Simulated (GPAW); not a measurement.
# Dielectric function and optical constants of BaO

Aim: the dielectric function of BaO, and the optical constants that follow from it. The cell comes from an older database entry, whose edges can differ from later determinations, mostly by under a per cent.

Main program and level: GPAW 26.7.0; DFT, PBE, plane-wave PAW (GPAW data sets), scalar-relativistic, RPA, optical limit.

The database entry behind the starting cell differs from later determinations by our own check (about 0.7 % short), so it need not match the best structure at ambient conditions.

### 1. The structure

Symmetry: Fm-3m, No. 225, cubic system. Conventional cell: a = 5.500 Å, b = 5.500 Å, c = 5.500 Å, α = 90.00°, β = 90.00°, γ = 90.00°. Nearest to Ba lie 6 O at 2.75 Å. Nearest to O lie 6 Ba at 2.75 Å. Farther neighbours and most contacts between anions are not listed.

As a file:

```
Ba O
1.0
     0.00000    2.75000    2.75000
     2.75000    0.00000    2.75000
     2.75000    2.75000    0.00000
Ba O
1 1
Direct
  0.00000 0.00000 0.00000
  0.50000 0.50000 0.50000
```

### 2. Dielectric function, RPA

Local fields let the induced charge screen the field inside the cell, which as a rule lowers ε, most along directions where the density is uneven.

The input, df.py:

```python
from gpaw.response.df import DielectricFunction

df = DielectricFunction('full.gpw', frequencies={'type': 'nonlinear', 'domega0': 0.03, 'omega2': 8},
                        ecut=50,
                        eta=0.15,
                        nbands=30,
                        txt='df.txt')
for direction in ['x']:
    df.get_dielectric_function(xc='RPA', direction=direction, filename=f'df_{direction}.csv')
```

Run with:

```sh
$ OMP_NUM_THREADS=1 python df.py
```

Numbers of over 12 decimals in the logs are rounded to 6 here.

Output:

```text
Using integrator: PointIntegrator
NonLinearFrequencyDescriptor(from 0.000 to 59.487 eV, 487 points)
Nonperiodic BCs:  [False False False]
Using integrator: PointIntegrator
NonLinearFrequencyDescriptor(from 0.000 to 59.487 eV, 487 points)
Nonperiodic BCs:  [False False False]

Calculating chi0 body with:
    Ground state adapter containing:
    Number of spins: 1
    Number of kpoints: 1331
    Number of irreducible kpoints: 56
    Number of completely occupied states: 8
    Number of partially occupied states: 8

    Linear response parametrization:
    q_c: [0.0, 0.0, 0.0]
    Number of frequency points: 487
    Planewave cutoff: 50.0
    Number of bands: 30
    Number of planewaves: 27
    Broadening (eta): 0.15

Integrating chi0 body.

Symmetries of q_c:
    Direct symmetries (Uq -> q): 48
    Indirect symmetries (TUq -> q): 0
In total 48 allowed symmetries.

56 groups of equivalent kpoints. 95.792637% reduction.

Integral kind: spectral function

Calculating chi0 optical extensions with:
    Ground state adapter containing:
    Number of spins: 1
    Number of kpoints: 1331
    Number of irreducible kpoints: 56
    Number of completely occupied states: 8
    Number of partially occupied states: 8

    Linear response parametrization:
    Number of frequency points: 487
    Planewave cutoff: 50.0
    Number of bands: 30
    Number of planewaves: 27
    Broadening (eta): 0.15
Integrating chi0 head and wings.

Symmetries of q_c:
    Direct symmetries (Uq -> q): 48
    Indirect symmetries (TUq -> q): 0
In total 48 allowed symmetries.

56 groups of equivalent kpoints. 95.792637% reduction.

Integral kind: spectral function wings
```

It took 9.7 s on 1 thread of Arm Neoverse V1, shared host; peak memory 0.23 GiB.

This step gave:

| Property | Result |
| --- | --- |
| electronic dielectric constant ε∞, mean over x, y and z (by symmetry where fewer were run) | 4.085 |
| main peak of Im epsilon, first axis | 7.608 eV |
| centre of weight of the strongest loss peak in the window | 10.91 eV |

Some rows of df_x.csv (energy; Re and Im without local fields; Re and Im with them):

```text
0.000000, 4.465401, 0.000000, 4.084475, 0.000000
0.429336, 4.482652, 0.012308, 4.100229, 0.011240
0.878195, 4.540956, 0.027721, 4.153481, 0.025324
1.347938, 4.661380, 0.052884, 4.263520, 0.048340
1.840057, 4.913276, 0.128557, 4.493891, 0.117727
2.356191, 5.242602, 0.552824, 4.791737, 0.502351
2.898142, 5.061152, 0.787110, 4.622366, 0.715278
3.467895, 4.892283, 0.905608, 4.471527, 0.824527
4.067647, 4.989053, 1.227689, 4.576439, 1.137988
4.699832, 5.186885, 1.839740, 4.770575, 1.699358
5.367152, 5.304409, 2.260840, 4.844732, 2.111968
6.072622, 5.649651, 3.376824, 5.184666, 3.158928
6.819608, 3.787528, 4.407421, 3.322570, 4.193712
7.611886, 2.825311, 6.232499, 2.506032, 5.806252
8.453705, 0.964125, 4.701309, 0.684175, 4.327126
9.349861, -0.092946, 3.440284, -0.216474, 3.181996
10.305790, -0.005429, 1.624356, -0.249878, 1.576159
11.327680, 1.085224, 0.790181, 0.601916, 0.719067
12.422601, 1.836360, 1.455400, 1.094393, 1.349045
13.598673, 2.225904, 2.205636, 1.156317, 1.220466
```

Values under the direct gap are tails of Lorentzian lines. Table of Im ε, E ∥ x by photon energy; read off at these points:

photon energy (eV), Im ε, E ∥ x and a bar:
```
     0.00       0.00 
     0.50       0.01 
     1.00       0.03 
     1.50       0.06 
     2.00       0.20 #
     2.50       0.78 ####
     3.00       0.86 ####
     3.50       0.81 ####
     4.00       1.21 ######
     4.50       1.64 ########
     5.00       1.82 #########
     5.50       2.13 ###########
     6.00       3.12 ################
     6.50       4.45 #######################
     6.66       4.85 #########################
     7.00       4.23 ######################
     7.50       5.53 #############################
     7.61       5.80 ##############################
     8.00       5.21 ###########################
     8.50       4.23 ######################
     9.00       3.48 ##################
     9.50       2.88 ###############
    10.00       2.16 ###########
    10.50       1.39 #######
    11.00       0.98 #####
    11.50       0.66 ###
    12.00       0.98 #####
    12.50       1.28 #######
    13.00       1.24 ######
    13.17       1.53 ########
    13.50       1.23 ######
```

Re ε, E ∥ x against photon energy:

photon energy (eV), Re ε, E ∥ x and a bar from the least value:
```
      0.0       4.08 ########################
      0.5       4.11 ########################
      1.0       4.18 #########################
      1.5       4.32 ##########################
      2.0       4.62 ###########################
      2.5       4.75 ############################
      3.0       4.63 ###########################
      3.5       4.50 ###########################
      4.0       4.60 ###########################
      4.5       5.14 ##############################
      5.0       5.17 ##############################
      5.5       5.10 ##############################
      6.0       5.01 #############################
      6.5       4.53 ###########################
      7.0       3.67 ######################
      7.5       3.28 ####################
      8.0       0.49 #####
      8.5       0.51 ######
      9.0       0.36 #####
      9.5      -0.37 #
     10.0      -0.55 
     10.5      -0.17 ##
     11.0       0.30 ####
     11.5       0.82 #######
     12.0       1.44 ##########
     12.5       1.02 ########
     13.0       1.54 ###########
     13.5       1.14 #########
```

Values under the direct gap are tails of Lorentzian lines. The Im ε, E ∥ x by photon energy; read off at these points:

| photon energy (eV) | without local fields | with local fields |
| --- | --- | --- |
| 0.00 | 0 | 0 |
| 0.50 | 0.0145 | 0.0132 |
| 1.00 | 0.0329 | 0.0301 |
| 1.50 | 0.0662 | 0.0605 |
| 2.00 | 0.218 | 0.200 |
| 2.50 | 0.857 | 0.780 |
| 3.00 | 0.949 | 0.863 |
| 3.50 | 0.887 | 0.807 |
| 4.00 | 1.31 | 1.21 |
| 4.50 | 1.79 | 1.64 |
| 5.00 | 1.98 | 1.82 |
| 5.50 | 2.30 | 2.13 |
| 6.00 | 3.33 | 3.12 |
| 6.50 | 4.70 | 4.45 |
| 6.66 | 5.10 | 4.85 |
| 7.00 | 4.53 | 4.23 |
| 7.50 | 5.96 | 5.53 |
| 7.61 | 6.23 | 5.80 |
| 8.00 | 5.52 | 5.21 |
| 8.50 | 4.60 | 4.23 |
| 9.00 | 3.86 | 3.48 |
| 9.50 | 3.09 | 2.88 |
| 10.00 | 2.27 | 2.16 |
| 10.50 | 1.43 | 1.39 |
| 11.00 | 1.04 | 0.980 |
| 11.50 | 0.753 | 0.664 |
| 12.00 | 1.08 | 0.982 |
| 12.50 | 1.38 | 1.28 |
| 13.00 | 1.63 | 1.24 |
| 13.50 | 2.13 | 1.23 |

The refractive index n and extinction k by photon energy:

| photon energy (eV) | n | k |
| --- | --- | --- |
| 0.0 | 2.02 | 0 |
| 0.5 | 2.03 | 0.00326 |
| 1.0 | 2.04 | 0.00736 |
| 1.5 | 2.08 | 0.0146 |
| 2.0 | 2.15 | 0.0465 |
| 2.5 | 2.19 | 0.178 |
| 3.0 | 2.16 | 0.200 |
| 3.5 | 2.13 | 0.189 |
| 4.0 | 2.16 | 0.280 |
| 4.5 | 2.30 | 0.357 |
| 5.0 | 2.31 | 0.394 |
| 5.5 | 2.30 | 0.463 |
| 6.0 | 2.34 | 0.669 |
| 6.5 | 2.33 | 0.954 |
| 7.0 | 2.15 | 0.982 |
| 7.5 | 2.20 | 1.25 |
| 8.0 | 1.69 | 1.54 |
| 8.5 | 1.54 | 1.37 |
| 9.0 | 1.39 | 1.25 |
| 9.5 | 1.13 | 1.28 |
| 10.0 | 0.916 | 1.18 |
| 10.5 | 0.785 | 0.887 |
| 11.0 | 0.816 | 0.601 |
| 11.5 | 0.969 | 0.343 |
| 12.0 | 1.26 | 0.389 |
| 12.5 | 1.15 | 0.555 |
| 13.0 | 1.32 | 0.467 |
| 13.5 | 1.19 | 0.520 |

The loss function −Im 1/ε at q → 0, E ∥ x has structure finer than the step of the table below, so its rows give means over 0.25 eV, whole bins alone (the curve runs from 0 to 14.0 eV). Peaks (eV: height): 11.177: 0.976, 12.585: 0.496, 13.339: 0.456.

Values under the direct gap are tails of Lorentzian lines. Loss function −Im 1/ε at q → 0, E ∥ x against energy loss; means over each step:

energy loss (eV), loss function −Im 1/ε at q → 0, E ∥ x and a bar:
```
     0.25      0.000 
     0.50      0.001 
     0.75      0.001 
     1.00      0.002 
     1.25      0.002 
     1.50      0.003 
     1.75      0.005 
     2.00      0.010 
     2.25      0.018 #
     2.50      0.033 #
     2.75      0.036 #
     3.00      0.039 #
     3.25      0.044 #
     3.50      0.039 #
     3.75      0.041 #
     4.00      0.052 ##
     4.25      0.042 #
     4.50      0.056 ##
     4.75      0.063 ##
     5.00      0.062 ##
     5.25      0.077 ##
     5.50      0.071 ##
     5.75      0.075 ##
     6.00      0.088 ###
     6.25      0.093 ###
     6.50      0.111 ####
     6.75      0.138 ####
     7.00      0.136 ####
     7.25      0.137 ####
     7.50      0.137 ####
     7.75      0.159 #####
     8.00      0.195 ######
     8.25      0.241 ########
     8.50      0.236 ########
     8.75      0.271 #########
     9.00      0.285 #########
     9.25      0.299 ##########
     9.50      0.344 ###########
     9.75      0.396 #############
    10.00      0.448 ##############
    10.25      0.593 ###################
    10.50      0.724 #######################
    10.75      0.927 ##############################
    11.00      0.937 ##############################
    11.25      0.895 #############################
    11.50      0.603 ###################
    11.75      0.391 #############
    12.00      0.332 ###########
    12.25      0.383 ############
    12.50      0.468 ###############
    12.75      0.419 #############
    13.00      0.336 ###########
    13.25      0.424 ##############
    13.50      0.439 ##############
    13.75      0.425 ##############
```

Optical constants at common wavelengths, from n + ik = √ε:

| wavelength (nm) | n | k | R (%) | 1/α |
| --- | --- | --- | --- | --- |
| 1064 | 2.05 | 0.009 | 11.9 | 9.2 µm |
| 800 | 2.08 | 0.016 | 12.3 | 4.0 µm |
| 532 | 2.19 | 0.106 | 14.0 | 398 nm |
| 450 | 2.11 | 0.168 | 13.0 | 213 nm |
| 405 | 2.15 | 0.213 | 13.8 | 151 nm |
| 365 | 2.12 | 0.208 | 13.2 | 140 nm |
| 308 | 2.16 | 0.275 | 14.1 | 89 nm |

Below the direct gap, k and the depth come from the tails of the Lorentzian lines, not from transitions.

Rows near the edge hang on the gap, which this functional as a rule makes too small, and phonon-assisted absorption is left out.

### 3. Outcome

| Quantity | Value |
| --- | --- |
| electronic dielectric constant ε∞, mean over x, y and z (by symmetry where fewer were run) (RPA) | 4.08 |
| main peak of Im epsilon, first axis | 7.61 eV |
| centre of weight of the strongest loss peak in the window, first axis | 10.9 eV |

**Reading.** At this level (PBE, RPA) BaO has ε∞ = 4.08 and n = 2.03 at 1550 nm, and Im ε peaks at 7.6 eV. Local fields change the static value along x from 4.47 to 4.08 (-9 %). Distinct maxima of Im ε, read by a parabola through the highest points, lie at 6.65 eV (4.9), 7.61 eV (5.8), 8.44 eV (4.3) and 13.16 eV (1.5). Excitons and phonon-assisted transitions are missing; PBE gaps are as a rule too small, which pulls the onset down and ε∞ up. Spin-orbit coupling is left out although heavy atoms are present. The sum runs over mesh points, so small or evenly spaced maxima can still be ripples of the mesh. In this version of GPAW the matrix elements of the optical limit are incomplete, which can lower ε − 1 by up to a tenth where first-row anions or d states rule, and shift it by more in d metals.

[Machine, clock and banner lines and Python warnings are left out of the logs.]

[Logs are printed without paths, hosts, clocks, repeated set-up lines and the standing remarks that a program may print on its own settings, such as how far it seeks lower states.]

[Hosts, paths, dates, database ids (printed as entryN), source tags and the programs' standing remarks are cut or masked in the printed files.]
